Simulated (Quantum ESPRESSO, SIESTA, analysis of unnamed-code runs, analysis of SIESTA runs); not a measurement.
# K2S (Fm-3m):V_S, a ladder of methods on one cell (SIESTA), part 5 of 5

Question: at which Fermi levels does V_S in K2S (Fm-3m) change its charge, and how much of the answer depends on the basis and the mesh? The model is a cell of 54 host atoms with 1 S taken out.

SIESTA 5.4.2; SIESTA numerical-orbital DFT, PBEsol, DZP basis, PseudoDojo 0.4.1 potentials converted to PSML; charged supercells in a uniform background, point-charge correction with alignment at far sites.

So far. Step 8 (SIESTA, PBEsol, SZP, mesh 300 Ry, energy shift 0.005 …): Against the first level the gap goes from 2.10 to 1.93 eV, and the level that moves most, (+1/0), from 1.36 to 1.08 eV; counted from the conduction bottom it moves by 0.11 eV, so it follows the conduction band more closely, by this count alone (no common zero is set between the two levels of method).

### Step 10. SIESTA, PBEsol, DZP, mesh 300 Ry, energy shift 0.005 Ry, without orbitals at the vacancy, k = ¼

Level of this step: SIESTA numerical-orbital DFT, PBEsol, DZP basis, PseudoDojo 0.4.1 potentials converted to PSML; single point of a defect supercell at fixed charge in a uniform background (SIESTA).

Basis functions at the vacant site are taken away. Electrons trapped in a vacancy have no atom to sit on, so a basis that only follows atoms may describe them poorly.

Contents of defect.fdf:

```
SystemName                      K36S17
SystemLabel                     defect
NumberOfSpecies                 2
NumberOfAtoms                   53
%block ChemicalSpeciesLabel
  1   19 K
  2   16 S
%endblock ChemicalSpeciesLabel
LatticeConstant                 1.0 Ang
%block LatticeVectors
     0.000000000     7.413878000     7.413878000
    11.120817000     0.000000000    11.120817000
    11.120817000    11.120817000     0.000000000
%endblock LatticeVectors
AtomicCoordinatesFormat         Fractional
%block AtomicCoordinatesAndAtomicSpecies
     0.375404276     0.249985096     0.250242720  1
     0.123813947     0.082415033     0.083827519  1
[... 1 atom line left out ...]
     0.372311225     0.247649071     0.579860544  1
[... 8 atom lines left out ...]
     0.371922225     0.590767027     0.580510137  1
[... 3 atom lines left out ...]
     0.114897561     0.418455272     0.752244237  1
[... 13 atom lines left out ...]
     0.886536911     0.246926957     0.581401304  1
[... 3 atom lines left out ...]
     0.627623762     0.075170017     0.753614056  1
[... 8 atom lines left out ...]
     0.629442985     0.418880870     0.752898506  1
[... 8 atom lines left out ...]
     0.499598186     0.666646344     0.666719900  2
%endblock AtomicCoordinatesAndAtomicSpecies
%block kgrid.MonkhorstPack
    1   0   0  0.25
    0   1   0  0.25
    0   0   1  0.25
%endblock kgrid.MonkhorstPack
XC.Functional                   GGA
XC.Authors                      PBEsol
PAO.BasisSize                   DZP
PAO.EnergyShift                 0.005 Ry
Mesh.Cutoff                     300 Ry
NetCharge                       -1.0
Spin                            polarized
%block DM.InitSpin
     7   0.200
    13   0.200
    17   0.200
    31   0.200
    41   0.200
%endblock DM.InitSpin
Spin.Fix                        true
Spin.Total                      1.0
OccupationFunction              FD
ElectronicTemperature           0.01 eV
MaxSCFIterations                150
SCF.MustConverge                true
SCF.Mixer.Method                Pulay
SCF.Mixer.Weight                0.1
SCF.Mixer.History               10
SCF.DM.Tolerance                1.0e-4
SCF.H.Tolerance                 1.0e-3 eV
WriteForces                     true
Charge.Mulliken                 end
SaveRho                         true
SaveElectrostaticPotential      true
Charge.Hirshfeld                end
Charge.Voronoi                  end
```

On the command line:

```console
$ OMP_NUM_THREADS=1 siesta defect.fdf > defect.out
```

Output:

```text
Version         : 5.4.2

                           ***********************
                           *  WELCOME TO SIESTA  *
                           ***********************

[...]
reinit: Reading from file defect.fdf

reinit: -----------------------------------------------------------------------
reinit: System Name: K36S17
reinit: -----------------------------------------------------------------------
reinit: System Label: defect
reinit: -----------------------------------------------------------------------

[...]
initatom: Reading input for the pseudopotentials and atomic orbitals ----------
Species number:   1 Atomic number:   19 Label: K
Species number:   2 Atomic number:   16 Label: S

[... pseudopotential checks and orbital generation ...]

prinput: Basis input

PAO.BasisType split

%block ChemicalSpeciesLabel
    1   19 K                       # Species index, atomic number, species label
    2   16 S                       # Species index, atomic number, species label
%endblock ChemicalSpeciesLabel

%block PAO.Basis                 # Define Basis set
# WARNING: This information might be incomplete!
K                     4                    # Species label, number of l-shells
 n=3   0   1                         # n, l, Nzeta
   3.714
   1.000
 n=4   0   2                         # n, l, Nzeta
  10.978      8.237
   1.000      1.000
 n=3   1   1                         # n, l, Nzeta
   4.378
   1.000
 n=4   1   1                         # n, l, Nzeta
  10.978
   1.000
S                     2                    # Species label, number of l-shells
 n=3   0   2                         # n, l, Nzeta
   4.781      3.173
   1.000      1.000
 n=3   1   2 P   1                   # n, l, Nzeta, Polarization, NzetaPol
   5.984      4.012
   1.000      1.000
[...]
Tot    0.001927   -0.004465   -0.001445
   Max    0.029854
   Res    0.010639    sqrt( Sum f_i^2 / 3N )
   Max    0.029854    constrained
[...]
Stress tensor Voigt[x,y,z,yz,xz,xy] (kbar):       -2.56       -2.68       -2.68        0.10       -0.33       -0.36
(Free)E + p*V (eV/cell)   -34513.3872
Target enthalpy (eV/cell)   -34516.4074
[...]
siesta: Final energy (eV):
siesta:  Band Struct. =   -7978.910115
siesta:       Kinetic =   11828.448333
siesta:       Hartree =    8395.919623
siesta:         Exch. =   -7054.940290
siesta:         Corr. =    -621.321556
siesta:   Exch.-corr. =   -7676.261846
siesta:  Ion-electron =  -29414.667888
siesta:       Ion-ion =  -17649.845607
siesta:         Total =  -34516.407384
siesta:      Fermi_up =      -3.362995
siesta:      Fermi_dn =      -4.358371
[...]
siesta: Stress tensor (static) (eV/Ang**3):
siesta:    -0.001598   -0.000222   -0.000205
siesta:    -0.000222   -0.001673    0.000063
siesta:    -0.000205    0.000063   -0.001670
[...]
siesta: Cell volume =       1833.786703 Ang**3
[...]
siesta: Pressure (static):
siesta:                Solid            Molecule  Units
siesta:           0.00001794          0.00001467  Ry/Bohr**3
siesta:           0.00164699          0.00134662  eV/Ang**3
siesta:           2.63877003          2.15751968  kBar
[...]
mulliken: Qtot =      214.000

[...]
mulliken: Qtot =      213.000

Mulliken Atomic Populations:
Atom #   charge [q] valence [e]      Sz [e]  Species
     1     0.394233    8.605767    0.009285  K
     2     0.407755    8.592245    0.036028  K
     3    -0.886125    6.886125   -0.005298  S
     4     0.283859    8.716141    0.047681  K
[...]
6    -0.881356    6.881356   -0.000946  S
[...]
9    -0.868570    6.868570    0.003471  S
[...]
50    -0.869875    6.869875    0.005775  S
    51     0.408928    8.591072    0.036182  K
    52     0.395114    8.604886    0.009021  K
    53    -0.866187    6.866187   -0.000797  S
 Total    -1.000000                1.000000

[...]
Job completed
```

On the kept structures the largest force at this level is 0.07 eV/Å, so they are close to rest here too.

By state, in eV; the first energy still holds the atoms taken out or put in:

```
charge  moment (μB)  energy over the host, electrons at the valence top  point-charge term  potential shift at far sites  its spread  correction
    −1            1                                             305.876              0.267                         0.118       0.063       0.149
     0            0                                             303.181              0.000                             -           -       0.000
    +1            1                                             301.509              0.267                         0.054       0.014       0.321
```

Against the first level the gap goes from 2.10 to 2.10 eV, and the level that moves most, (+1/0), from 1.36 to 1.35 eV.

### Step 11. SIESTA, PBEsol, DZP, mesh 180 Ry, energy shift 0.005 Ry, with orbitals at the vacancy, k = ¼

The real-space mesh goes from 300 to 180 Ry on the same structures. Too coarse a mesh makes energies depend on where atoms sit against the grid.

Contents of defect.fdf:

```
SystemName                      K36S17
SystemLabel                     defect
NumberOfSpecies                 3
NumberOfAtoms                   54
%block ChemicalSpeciesLabel
  1   19 K
  2   16 S
  3  -16 S_ghost
%endblock ChemicalSpeciesLabel
LatticeConstant                 1.0 Ang
%block LatticeVectors
     0.000000000     7.413878000     7.413878000
    11.120817000     0.000000000    11.120817000
    11.120817000    11.120817000     0.000000000
%endblock LatticeVectors
AtomicCoordinatesFormat         Fractional
%block AtomicCoordinatesAndAtomicSpecies
     0.375404276     0.249985096     0.250242720  1
     0.123813947     0.082415033     0.083827519  1
     0.000165298    -0.000111458    -0.000004811  2
[... 1 atom line left out ...]
     0.125293605     0.082726791     0.416325572  1
[... 8 atom lines left out ...]
     0.124283877     0.417974012     0.416091417  1
[... 3 atom lines left out ...]
     0.000793579     0.332999050     0.666524636  2
[... 13 atom lines left out ...]
     0.626102089     0.082866798     0.416092586  1
[... 3 atom lines left out ...]
     0.500305710    -0.000470964     0.666563302  2
[... 8 atom lines left out ...]
     0.875087033     0.916464276     0.250072499  1
[... 8 atom lines left out ...]
     0.500000000     0.333333333     0.666666667  3
%endblock AtomicCoordinatesAndAtomicSpecies
%block kgrid.MonkhorstPack
    1   0   0  0.25
    0   1   0  0.25
    0   0   1  0.25
%endblock kgrid.MonkhorstPack
XC.Functional                   GGA
XC.Authors                      PBEsol
PAO.BasisSize                   DZP
PAO.EnergyShift                 0.005 Ry
Mesh.Cutoff                     180 Ry
NetCharge                       -1.0
Spin                            polarized
%block DM.InitSpin
     7   0.200
    13   0.200
    17   0.200
    31   0.200
    41   0.200
%endblock DM.InitSpin
Spin.Fix                        true
Spin.Total                      1.0
OccupationFunction              FD
ElectronicTemperature           0.01 eV
MaxSCFIterations                150
SCF.MustConverge                true
SCF.Mixer.Method                Pulay
SCF.Mixer.Weight                0.1
SCF.Mixer.History               10
SCF.DM.Tolerance                1.0e-4
SCF.H.Tolerance                 1.0e-3 eV
WriteForces                     true
Charge.Mulliken                 end
SaveRho                         true
SaveElectrostaticPotential      true
Charge.Hirshfeld                end
Charge.Voronoi                  end
```

Output:

```text
Version         : 5.4.2

                           ***********************
                           *  WELCOME TO SIESTA  *
                           ***********************

[...]
reinit: Reading from file defect.fdf

reinit: -----------------------------------------------------------------------
reinit: System Name: K36S17
reinit: -----------------------------------------------------------------------
reinit: System Label: defect
reinit: -----------------------------------------------------------------------

[...]
initatom: Reading input for the pseudopotentials and atomic orbitals ----------
Species number:   1 Atomic number:   19 Label: K
Species number:   2 Atomic number:   16 Label: S
Species number:   3 Atomic number:  -16 Label: S_ghost (floating PAOs)

[... pseudopotential checks and orbital generation ...]

prinput: Basis input

PAO.BasisType split

%block ChemicalSpeciesLabel
    1   19 K                       # Species index, atomic number, species label
    2   16 S                       # Species index, atomic number, species label
    3  -16 S_ghost                 # Species index, atomic number, species label
%endblock ChemicalSpeciesLabel

%block PAO.Basis                 # Define Basis set
# WARNING: This information might be incomplete!
K                     4                    # Species label, number of l-shells
 n=3   0   1                         # n, l, Nzeta
   3.714
   1.000
 n=4   0   2                         # n, l, Nzeta
  10.978      8.237
   1.000      1.000
 n=3   1   1                         # n, l, Nzeta
   4.378
   1.000
 n=4   1   1                         # n, l, Nzeta
  10.978
   1.000
S                     2                    # Species label, number of l-shells
 n=3   0   2                         # n, l, Nzeta
[...]
Res    0.008445    sqrt( Sum f_i^2 / 3N )
   Max    0.025545    constrained
[...]
Stress tensor Voigt[x,y,z,yz,xz,xy] (kbar):       -2.68       -2.80       -2.80       -0.02       -0.37       -0.39
(Free)E + p*V (eV/cell)   -34513.3715
Target enthalpy (eV/cell)   -34516.5320
[...]
siesta: Final energy (eV):
siesta:  Band Struct. =   -7979.918987
siesta:       Kinetic =   11827.579661
siesta:       Hartree =    8394.937406
siesta:         Exch. =   -7054.727080
siesta:         Corr. =    -621.396787
siesta:   Exch.-corr. =   -7676.123867
siesta:  Ion-electron =  -29413.126686
siesta:       Ion-ion =  -17649.798552
siesta:         Total =  -34516.532038
siesta:      Fermi_up =      -3.362276
siesta:      Fermi_dn =      -4.246905
[...]
siesta: Stress tensor (static) (eV/Ang**3):
siesta:    -0.001674   -0.000246   -0.000231
siesta:    -0.000246   -0.001749   -0.000010
siesta:    -0.000231   -0.000010   -0.001748
[...]
siesta: Cell volume =       1833.786703 Ang**3
[...]
siesta: Pressure (static):
siesta:                Solid            Molecule  Units
siesta:           0.00001877          0.00001647  Ry/Bohr**3
siesta:           0.00172352          0.00151254  eV/Ang**3
siesta:           2.76138369          2.42335857  kBar
[...]
mulliken: Qtot =      214.000

[...]
mulliken: Qtot =      213.000

Mulliken Atomic Populations:
Atom #   charge [q] valence [e]      Sz [e]  Species
     1     0.387840    8.612160    0.010651  K
     2     0.408200    8.591800    0.034288  K
     3    -0.878126    6.878126   -0.005291  S
     4     0.284732    8.715268    0.045468  K
[...]
6    -0.874433    6.874433   -0.000914  S
[...]
9    -0.866335    6.866335    0.003842  S
[...]
50    -0.869263    6.869263    0.006151  S
    51     0.409198    8.590802    0.034438  K
    52     0.388753    8.611247    0.010427  K
    53    -0.866147    6.866147   -0.000473  S
    54     5.963696    0.036304    0.029186  S_ghost
 Total     5.000000                1.000000

[...]
Job completed
```

On the kept structures the largest force at this level is 0.05 eV/Å, so they are close to rest here too.

By state, in eV; the first energy still holds the atoms taken out or put in:

```
charge  moment (μB)  energy over the host, electrons at the valence top  point-charge term  potential shift at far sites  its spread  correction
    −1            1                                             305.777              0.267                         0.116       0.063       0.150
     0            0                                             303.086              0.000                             -           -       0.000
    +1            1                                             301.409              0.267                         0.051       0.014       0.318
```

Against the first level the gap goes from 2.10 to 2.10 eV, and the level that moves most, (+1/0), from 1.36 to 1.36 eV.

### Step 12. Side by side

Gap and levels in eV, each above its own valence top; later rows of the first program name only what differs from the first row:

```
                                                                             level of method   gap  (+1/0)  (0/−1)           runs
SIESTA, PBEsol, DZP, mesh 300 Ry, energy shift 0.005 Ry, with orbitals at the vacancy, k = ¼  2.10    1.36    2.84    relaxations
                                                                SIESTA, energy shift 0.02 Ry  1.73    1.14    2.50  single points
                                                                SIESTA, energy shift 0.01 Ry  2.03    1.31    2.78  single points
                                                               SIESTA, energy shift 0.002 Ry  2.10    1.37    2.83  single points
                                                                                 SIESTA, SZP  1.93    1.08    2.69  single points
                                                                                 SIESTA, TZP  2.07    1.37    2.81  single points
                                                     SIESTA, without orbitals at the vacancy  2.10    1.35    2.84  single points
                                                                         SIESTA, mesh 180 Ry  2.10    1.36    2.84  single points
```

Values below zero or above the gap of their row lie outside the gap.

Formation energies in eV with the Fermi level at the valence top and the elements as references, each run at its own level:

```
                                                                             level of method    +1     0    −1
SIESTA, PBEsol, DZP, mesh 300 Ry, energy shift 0.005 Ry, with orbitals at the vacancy, k = ¼  2.30  3.65  6.50
                                                                SIESTA, energy shift 0.01 Ry  2.24  3.55  6.33
                                                               SIESTA, energy shift 0.002 Ry  2.31  3.68  6.51
                                                                                 SIESTA, SZP  2.70  3.78  6.47
                                                                                 SIESTA, TZP  2.22  3.59  6.40
                                                     SIESTA, without orbitals at the vacancy  2.40  3.75  6.59
                                                                         SIESTA, mesh 180 Ry  2.29  3.65  6.49
```

### Step 13. Outcome

| Quantity | Value |
| --- | --- |
| gap of the host (SIESTA, PBEsol) | 2.10 eV |
| largest shift of a level that keeps clear of the band edges, SIESTA, energy shift 0.02 Ry | 0.22 eV |
| largest shift of a level that keeps clear of the band edges, SIESTA, energy shift 0.01 Ry | 0.04 eV |
| largest shift of a level that keeps clear of the band edges, SIESTA, energy shift 0.002 Ry | 0.01 eV |
| largest shift of a level that keeps clear of the band edges, SIESTA, SZP | 0.28 eV |
| largest shift of a level that keeps clear of the band edges, SIESTA, TZP | 0.01 eV |
| largest shift of a level that keeps clear of the band edges, SIESTA, without orbitals at the vacancy | 0.01 eV |
| largest shift of a level that keeps clear of the band edges, SIESTA, mesh 180 Ry | 0.00 eV |
| level (plus 1/0), SIESTA, PBEsol, DZP, mesh 300 Ry, energy shift 0.005 Ry, with orbitals at the vacancy, k = ¼ | 1.36 eV above the valence top |

At the level trusted most (SIESTA, PBEsol, DZP, mesh 300 Ry, energy shift 0.005 Ry, with orbitals at the vacancy, k = ¼) the charge changes at 1.36 eV (+1/0) above the valence top, in a gap of 2.10 eV. As the energy shift falls from 0.01 to 0.002 Ry, the formation energy at charge +1 goes 2.24, 2.30, 2.31 eV; the last step changes it by 0.01 eV. The levels that keep clear of the band edges move by at most 0.22 eV (energy shift 0.02 Ry), 0.04 eV (energy shift 0.01 Ry), 0.01 eV (energy shift 0.002 Ry), 0.28 eV (SZP), 0.01 eV (TZP), 0.01 eV (without orbitals at the vacancy) and 0.00 eV (mesh 180 Ry). Of the charges placed (−1, 0 and +1), the lowest changes at 1.36 eV (+1/0) above the valence top, in a gap of 2.10 eV. (0/−1) reaches a band edge before or after the correction; the carrier may then sit in a band, where the point-charge correction doesn't apply and the value depends on how these k-points fill the band, which is not corrected here. Run too, but set aside: Quantum ESPRESSO, plane waves, PBEsol, k = ¼ (fewer than two charges were obtained). No levels were formed for SIESTA numerical-orbital DFT, PBEsol, TZDP basis, PseudoDojo 0.4.1 potentials converted to PSML (a run was refused). The formation energy turns negative for some Fermi levels (K-rich), which would push the Fermi level away from there. Only the charges −1, 0 and +1 were placed; others may be stable too. SIESTA's default basis gives K no d functions, which their compounds' conduction bands and lattices need. What this leaves open: one k-point off the zone centre stands for the whole zone; PBEsol makes the gap too small and tends to spread out bound carriers.

[Logs are printed without paths, hosts, clocks, repeated set-up lines and the standing remarks that a program may print on its own settings, such as how far it seeks lower states.]

[Hosts, paths, dates, database ids (printed as entryN), source tags and the programs' standing remarks are cut or masked in the printed files.]

[For some hosts the program warned that the k-mesh of the response run may be too coarse for force constants and the static dielectric constant; such warnings are not shown here.]

[Charge tables in the logs are Mulliken or Hirshfeld populations, whose sizes and signs can differ; where basis functions stand at a vacancy, SIESTA counts their charge against the missing atom's valence.]

[In relaxation paths of CP2K, step 0 can be the structure after the first move, since the trajectory file begins there, and the last row can be the final structure solved once more.]

[This study's Quantum ESPRESSO runs used version 7.5.]
